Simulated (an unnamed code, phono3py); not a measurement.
# Heat carried by phonons in SrCl2 (Fm-3m), part 3 of 6

Aim: the lattice thermal conductivity of SrCl2 against temperature, and which phonons carry it.

Experimental results on record:
- thermal conductivity 2.3 W/m/K near room temperature (given in “Predicting the lattice thermal conductivity of solids by solving the Boltzmann transport equation: AFLOW - AAPL an automated, accurate and efficient framework”, 2017, arXiv:1611.05481)

unnamed code; DFT RPBE, scalar-relativistic, plane waves, PAW.

So far. Step 2 (Probe on a coarse mesh): The start is under 3.0 GPa at this level and looks like an insulator or semiconductor on this mesh. Step 5 (Relaxing to small residual forces and stress): The residual pressure is 0.0072 GPa, small enough for phonons. The relaxed cell has a = 7.181 Å (conventional setting).

### 7. Stability check by linear response

Third-order constants cost many supercell runs, so a linear-response run first checks that the crystal is harmonically stable.

Input file input.yaml:

```yaml
crystal:
  lattice:
    - [0.0, 3.5907492735, 3.5907492735]
    - [3.5907492735, 0.0, 3.5907492735]
    - [3.5907492735, 3.5907492735, 0.0]
  atoms:
    - { symbol: Sr, position: [0.0, 0.0, 0.0] }
    - { symbol: Cl, position: [0.25, 0.25, 0.25] }
    - { symbol: Cl, position: [0.75, 0.75, 0.75] }
kpoints:
  mp_grid: { grid: [4, 4, 4] }
hamiltonian:
  xc: rpbe
scf:
  occupations: { method: fixed }
output:
  eigenvalues: true
phonons:
  method: dfpt
  dielectric: true
  rigid_motions: translations
  qmesh: [2, 2, 2]
  temperatures: { t_max: 1000, t_step: 50 }
  qpath:
    path:
      - [[0.0, 0.0, 0.0], [0.5, 0.0, 0.5], [0.625, 0.25, 0.625]]
      - [[0.375, 0.375, 0.75], [0.0, 0.0, 0.0], [0.5, 0.5, 0.5], [0.5, 0.25, 0.75], [0.5, 0.0, 0.5]]
    npoints: 10
```

Launch:

```
> dft run input.yaml --threads 4 --pin off --max-ram 16384MiB --backend cpu --events-out ev --progress --plain --runs-dir out
```

Numbers of over 12 decimals in the logs are rounded to 6 here.

The log of the run:

```text
Warning: phonons: the dynamical matrix that this run interpolates holds no multipole term above the dipole-dipole one, and a site of this crystal is no centre of inversion, so its interpolated transverse optical and acoustic branches and sound speeds can stay off near Gamma, and the density of states and the thermodynamics with them. What a run solves at a wave vector of phonons.qpoints, Gamma apart, where the deck admits one, is free of this, and under fd what a larger phonons.supercell samples
[...]
Crystal: 3 atoms, lattice volume = 92.595 Å³
Basis set: ecut = 420 eV, 1837 PW (Γ), exchange–correlation on 72×72×72 points (8 copies of the dense FFT grid, shifted against one another)
Bands: 16, of which v1, the nominal top of the filled ones, is band 12 counted from 1 (11 counted from 0)
Symmetry: 48 space group operations
k-points: 18 of 64 (irreducible under 4 space group operations, time reversal used)
[...]
SCF iter   1: F=—  HF=-5724.989203 eV  |F-HF|=—  |Δ(HF+E_count)|=         —  Δρ=2.52e-3  dr2=6.50e-3  ethr=1.77e-3  ⟨swp⟩=6.8  Hψ=1751  notcnv=0  defer=22
[...]
SCF iter   8: F=-5724.989653 eV  HF=-5724.989653 eV  |F-HF|=9.09e-13  |Δ(HF+E_count)|=  4.73e-11  Δρ=6.68e-8  dr2=4.98e-12  ethr=1.00e-12  ⟨swp⟩=10.3  Hψ=2130  notcnv=0
SCF 1 converged in 8 iterations: F = -5724.989653 eV  dr2 = 4.98e-12
[...]
NSCF: frozen V_eff on 1 k-points
DFPT response loops at Γ: preconditioner auto → none (the input reference at scf.mixing.eps_inf says where Resta's filter doesn't serve); β = 0.50; Broyden in place of MSR1
── the response to a field inside a basis, on 4×4×4 k-points: an SCF that follows is theirs, and a resumed run solves both again ──
Bands: 13, of which v1, the nominal top of the filled ones, is band 12 counted from 1 (11 counted from 0)
k-points: 10 of 64 (irreducible under 12 space group operations)
[...]
Eigensolver: Dense (10 Hₖ)
SCF iter   1: F=—  HF=-5724.986361 eV  |F-HF|=—  |Δ(HF+E_count)|=         —  Δρ=6.06e-5  dr2=5.22e-7  ethr=1.00e-1
[...]
SCF iter   3: F=-5724.986364 eV  HF=-5724.986364 eV  |F-HF|=1.18e-9  |Δ(HF+E_count)|=   7.54e-7  Δρ=1.45e-6  dr2=2.60e-9  ethr=5.52e-10
SCF 1 converged in 3 iterations: F = -5724.986364 eV  dr2 = 2.60e-9
[...]
DFPT response loops at q = (0, 0, -0.5) (fractional): preconditioner auto → Resta (q_TF=auto, 2.179 Å⁻¹)  ε∞=3.4 (no band partly filled); β = 1.00, the filter's whole step (`scf.mixing.beta` (0.50) is not read by the response loops at its default; to damp them type it under 1.00, their step now; it binds the ground state too); Broyden in place of MSR1
[...]
SCF converged after 8 iterations
Free energy (F): -5724.989653 eV
[...]
Internal energy: -5724.989653 eV  (E = F + TS)
E sigma→0 (E₀):  -5724.989653 eV
Fermi energy:    2.435806 eV
[...]
--- Band table (eV; the first three rows and the last of 18) ---
  k-point 0: bands = [... 8 lower, 0.6345, 2.1407, 2.1407, 2.1407, 7.7688, 8.7035, 8.7035, 11.3026]
  k-point 1: bands = [... 8 lower, 0.9257, 1.6480, 1.8864, 1.8864, 8.8240, 9.0148, 9.0148, 10.1373]
  k-point 2: bands = [... 8 lower, 1.1390, 1.3061, 1.5215, 1.5215, 9.2172, 9.2172, 9.7536, 10.4478]
  k-point 17: bands = [... 8 lower, 1.3918, 1.3918, 2.1823, 2.3510, 8.8209, 9.4674, 9.5513, 9.5513]
--- Phonons (Γ-DFPT): 2 representative perturbations + reference, on 18 of 64 k-points (Σ response iterations 6) ---
  k mesh reduced under 4 symmetry operations, with k and −k counted as one. Each operation leaves every solved perturbation unchanged. A smaller set is not considered because the run solves the response to a homogeneous field
  ASR residual: 1.857e-4 → 0.000e0 eV/Å²; symmetrization residual: 1.364e-6 eV/Å²
  ASR residual per site (eV/Å²): 1.86e-4 7.32e-5 7.32e-5
  Γ frequencies (cm⁻¹): 0.00 0.00 0.00 107.05 107.05 107.05 159.08 159.08 159.08
  ε∞ (high-frequency dielectric tensor):
        2.749136     0.000000     0.000000
        0.000000     2.749136     0.000000
        0.000000     0.000000     2.749136
  ε⁰ (static dielectric tensor: ions relaxed, cell fixed):
       10.218049    -0.000000    -0.000000
       -0.000000    10.218049    -0.000000
       -0.000000    -0.000000    10.218049
  ε⁰ − ε∞ (ionic part):
        7.468913    -0.000000    -0.000000
       -0.000000     7.468913    -0.000000
       -0.000000    -0.000000     7.468913
  softest optical mode at Γ: 107.05 cm⁻¹; the repairs (sum rule, projections) moved no ω² at Γ by more than (0.82 cm⁻¹)²
  Born effective charges Z* (e; rows j = field, columns β = displacement):
    site 0:
         2.51240    0.00000    0.00000
         0.00000    2.51240   -0.00000
         0.00000   -0.00000    2.51240
    site 1:
        -1.25620   -0.00000   -0.00000
        -0.00000   -1.25620   -0.00000
        -0.00000   -0.00000   -1.25620
    site 2:
        -1.25620   -0.00000   -0.00000
        -0.00000   -1.25620    0.00000
        -0.00000    0.00000   -1.25620
  Z* charge neutrality: 3.121e-3 e pre-enforcement
  solved inside a basis spanned on kpoints, on 4×4×4 k-points, its susceptibility summed on 8×8×8: ε∞ is read to err by 6.1e-3, Z* by 1.2e-2 e (field_mesh: kpoints solves on kpoints); Z* is corrected for what the basis lacks
  optical modes at Γ without the LO–TO term, one row a degenerate level:
      ω (cm⁻¹)  modes    IR ((D/Å)²/amu)
        107.05      3            11.1480
        159.08      3             0.0000
  optical modes at Γ + LO–TO along q̂ = [1.0000, 0.0000, 0.0000]:
      ω (cm⁻¹)  modes    IR ((D/Å)²/amu)
        107.05      2             7.4320
        159.08      3             0.0000
        206.39      1             3.7160
  optical modes at Γ + LO–TO along q̂ = [0.0000, 1.0000, 0.0000]:
      ω (cm⁻¹)  modes    IR ((D/Å)²/amu)
        107.05      2             7.4320
        159.08      3             0.0000
        206.39      1             3.7160
  optical modes at Γ + LO–TO along q̂ = [0.0000, 0.0000, 1.0000]:
      ω (cm⁻¹)  modes    IR ((D/Å)²/amu)
        107.05      2             7.4320
        159.08      3             0.0000
        206.39      1             3.7160
--- Phonons (arbitrary-q DFPT): 3 irreducible q on the 2×2×2 mesh ---
  q = [0.0000, 0.0000, 0.0000] (star 1, of the zone-centre solve; hermiticity 8.10e-7, symmetrization 2.56e-7): -0.00 0.00 0.00 107.05 107.05 107.05 159.08 159.08 159.08
  q = [0.0000, 0.0000, -0.5000] (star 4, 2 solved perturbations on 24 of 64 k-point pairs; hermiticity 1.48e-6, symmetrization 3.29e-13): 59.44 59.44 104.12 129.52 129.52 134.10 134.10 155.89 160.18
  q = [0.0000, -0.5000, -0.5000] (star 3, 4 solved perturbations in 62 linear systems a pass and spin channel, the states on 18 of 64 k-point pairs; hermiticity 3.31e-7, symmetrization 9.80e-14): 39.31 66.77 66.77 73.03 73.03 137.02 165.48 165.48 192.28
  sum rule: each row above includes the acoustic sum rule's correction from the zone centre's row sums; it moved no ω² by more than (0.76 cm⁻¹)²
  mesh force constants: q→R imaginary residual 4.58e-17; ASR residual 1.857e-4 → 0.000e0 eV/Å²; symmetrization residual 2.665e-15 eV/Å²
  interpolated dispersion: 63 rows × 9 modes
  density of states and harmonic sums: on the 16×16×16 q-mesh, interpolated from the force constants of a 2×2×2 supercell (with the dipole–dipole term)
  largest difference from the sums on the solved wave vectors: F 7.08e-2 eV, S 1.03e-4 and C_V 3.22e-5 eV/K
  zero-point energy: 0.063977 eV/cell   skipped modes (ω ≤ 0): 3   left out of the sums: 8.14e-5 of the cell's modes: C_V's classical limit lies that fraction below 3 k_B per atom; for a crystal, a wire or a layer, F and S can be off by more, and a phonons.interpolated_qmesh denser along its periods is the remedy for the sampling
```

Elapsed: 16 s, on 4 threads of Arm Neoverse V1, shared host; peak memory 0.55 GiB; 57 s of CPU time.

This step gave:

- lowest frequency on the path: 0 cm⁻¹
- zero-point energy: 0.06398 eV/cell
- point group: m-3m
- highest frequency: 206.4 cm⁻¹
- Debye temperature from the second moment: 228 K

LO-TO term included. Phonon branches along the path, in cm⁻¹:

| point | branch 1 | branch 2 | branch 3 | branch 4 | branch 5 | branch 6 | branch 7 | branch 8 | branch 9 |
| --- | --- | --- | --- | --- | --- | --- | --- | --- | --- |
| Γ | 0 | 0 | 0 | 107 | 107 | 159 | 159 | 159 | 206 |
| halfway | 38 | 38 | 94 | 95 | 95 | 118 | 164 | 164 | 201 |
| X | 39 | 67 | 67 | 73 | 73 | 137 | 166 | 166 | 192 |
| halfway | 44 | 67 | 73 | 78 | 80 | 132 | 164 | 165 | 190 |
| U | 55 | 68 | 87 | 90 | 96 | 119 | 158 | 164 | 185 |
| jump to K | 55 | 68 | 87 | 90 | 96 | 119 | 158 | 164 | 185 |
| halfway | 46 | 57 | 81 | 95 | 125 | 138 | 143 | 166 | 186 |
| Γ | 0 | 0 | 0 | 107 | 107 | 159 | 159 | 159 | 206 |
| halfway | 45 | 45 | 67 | 112 | 112 | 151 | 151 | 155 | 189 |
| L | 59 | 59 | 104 | 130 | 130 | 134 | 134 | 156 | 160 |
| halfway | 64 | 80 | 87 | 97 | 110 | 133 | 136 | 171 | 173 |
| W | 59 | 65 | 70 | 104 | 104 | 131 | 131 | 178 | 180 |
| halfway | 48 | 68 | 71 | 79 | 95 | 128 | 157 | 169 | 188 |
| X | 39 | 67 | 67 | 73 | 73 | 137 | 166 | 166 | 192 |

The phonon branches as a text plot (rows in cm⁻¹):

```
    202 |********                 *********
    194 |        *******         *         **                 ***
    185 |               ****    *            *             ***
    176 |                   ****              *       *******
    168 |      ******************              **  ****      ****
    159 |******         ***      ***********     ***          *
    150 |  *               **    ***       ******           **
    142 |   *                ** **            **   **
    133 |    **     ****       **               ************  ***
    125 |         **    **   ****              ** **       * *
    116 |      * *        * ***  ***        ***    **       *
    108 |***    *          **       ********     ** *********
     99 |   *** *         ***** ****           **  ** ***  * *
     90 |      **        *** ***              *      **     * *
     82 |    **  ***   ***      *            *        **     *
     73 |           ****                            **  *********
     64 |         ************** *          *     *********** ***
     56 |   *    ***     **    ** **       *  *****       ***
     47 |       *   *  **       **          **               **
     39 |  *   *     **          ****     **                   **
     30 |    **                   ***    **
     22 | * *                       **   *
     13 |  *                         *  *
      4 |**                          ***
         Γ           X  U|K            Γ         L        W     X
```

Tetrahedra on 16 16 16, mean over bins of 2 cm⁻¹. Phonon density of states against wavenumber; read off at these points:

| wavenumber (cm⁻¹) | phonon density of states (1/cm⁻¹/cell) |
| --- | --- |
| 1.0 | 1.0e-5 |
| 7.0 | 1.9e-4 |
| 13.0 | 0.00138 |
| 17.0 | 0.00191 |
| 23.0 | 0.00398 |
| 29.0 | 0.00675 |
| 35.0 | 0.0105 |
| 39.0 | 0.0136 |
| 45.0 | 0.0222 |
| 51.0 | 0.0348 |
| 57.0 | 0.0610 |
| 63.0 | 0.102 |
| 65.0 | 0.125 |
| 67.0 | 0.109 |
| 73.0 | 0.0445 |
| 79.0 | 0.0341 |
| 85.0 | 0.0476 |
| 91.0 | 0.104 |
| 95.0 | 0.0728 |
| 99.0 | 0.0835 |
| 101.0 | 0.0741 |
| 107.0 | 0.0900 |
| 109.0 | 0.0947 |
| 113.0 | 0.0529 |
| 117.0 | 0.0699 |
| 123.0 | 0.0549 |
| 129.0 | 0.0493 |
| 135.0 | 0.0213 |
| 141.0 | 0.0476 |
| 145.0 | 0.0396 |
| 151.0 | 0.0396 |
| 157.0 | 0.0553 |
| 163.0 | 0.0862 |
| 165.0 | 0.116 |
| 169.0 | 0.0737 |
| 173.0 | 0.0455 |
| 179.0 | 0.0477 |
| 185.0 | 0.0392 |
| 191.0 | 0.0347 |
| 195.0 | 0.019 |
| 201.0 | 0.00914 |
| 207.0 | 0 |

Lowest modes at the softest wavevector of the mesh; phase exp(i q.(R + tau)). The modes at q = (0.500, 0.500, 0.000) (shares of kinetic energy by element, %):

| mode | frequency (cm⁻¹) | Sr % | Cl % |
| --- | --- | --- | --- |
| 1 | 39.3 | 0 | 100 |
| 2 | 66.8 | 98 | 2 |
| 3 | 66.8 | 98 | 2 |
| 4 | 73.0 | 0 | 100 |
| 5 | 73.0 | 0 | 100 |
| 6 | 137.0 | 100 | 0 |

Displacements in mode 1 (39.3 cm⁻¹), the largest set to 1, in the home cell:
```
Sr1 0.00 0.00 0.00
Cl2 0.00 0.00 1.00
Cl3 0.00 0.00 1.00
```

Displacements in mode 2 (66.8 cm⁻¹), the largest set to 1, in the home cell:
```
Sr1 1.00 0.00 0.00
Cl2 0.00 0.14 0.00
Cl3 0.00 0.14 0.00
```

Born charge (rows field, columns displacement) (e), principal values of the symmetric part by kind of site:

| atom | atoms with these values | low | middle | high | mean |
| --- | --- | --- | --- | --- | --- |
| Sr1 | 1 | 2.51 | 2.51 | 2.51 | 2.51 |
| Cl2 | 2 | -1.26 | -1.26 | -1.26 | -1.26 |

In full for Cl2:

```
-1.26  0.00  0.00
 0.00 -1.26  0.00
 0.00  0.00 -1.26
```

ε∞:

```
2.75 0.00 0.00
0.00 2.75 0.00
0.00 0.00 2.75
```

Transverse modes. Lines of the infrared spectrum (strongest = 100):

| position (cm⁻¹) | label | IR intensity ((D/A)^2/amu), degenerate modes summed, relative |
| --- | --- | --- |
| 107 | T1u | 100 |
| 159 | T2g | 0.0 |

Harmonic. Thermo, by row:

| T (K) | F_vib (meV/atom) | S (J/mol-atom/K) | C_V (J/mol-atom/K) |
| --- | --- | --- | --- |
| 0 | 21.33 | 0 | 0 |
| 50 | 20.27 | 6.438 | 11.62 |
| 100 | 13.98 | 17.5 | 19.68 |
| 150 | 2.59 | 26.06 | 22.33 |
| 200 | -12.69 | 32.65 | 23.41 |
| 250 | -31.03 | 37.94 | 23.94 |
| 300 | -51.86 | 42.34 | 24.24 |
| 350 | -74.79 | 46.09 | 24.42 |
| 400 | -99.54 | 49.35 | 24.54 |
| 450 | -125.9 | 52.25 | 24.62 |
| 500 | -153.6 | 54.85 | 24.68 |
| 550 | -182.7 | 57.2 | 24.73 |
| 600 | -212.9 | 59.36 | 24.76 |
| 650 | -244.2 | 61.34 | 24.79 |
| 700 | -276.4 | 63.18 | 24.81 |
| 750 | -309.6 | 64.89 | 24.83 |
| 800 | -343.7 | 66.49 | 24.84 |
| 850 | -378.5 | 68 | 24.85 |
| 900 | -414.1 | 69.42 | 24.86 |
| 950 | -450.5 | 70.76 | 24.87 |
| 1000 | -487.5 | 72.04 | 24.88 |

No mode is imaginary beyond numerical noise at the solved wavevectors.

(Continued in part 4 of 6.)

[Logs are printed without paths, hosts, clocks, repeated set-up lines and the standing remarks that a program may print on its own settings, such as how far it seeks lower states.]

[Hosts, paths, dates, database ids (printed as entryN), source tags and the programs' standing remarks are cut or masked in the printed files.]

[A step with changed settings may run another functional than the one named; its input shows which.]

[Pressures of single members of a volume series are the stress at the run's cutoff; with an incomplete basis they can lie off −dE/dV of the same runs, and they are not shown converged.]
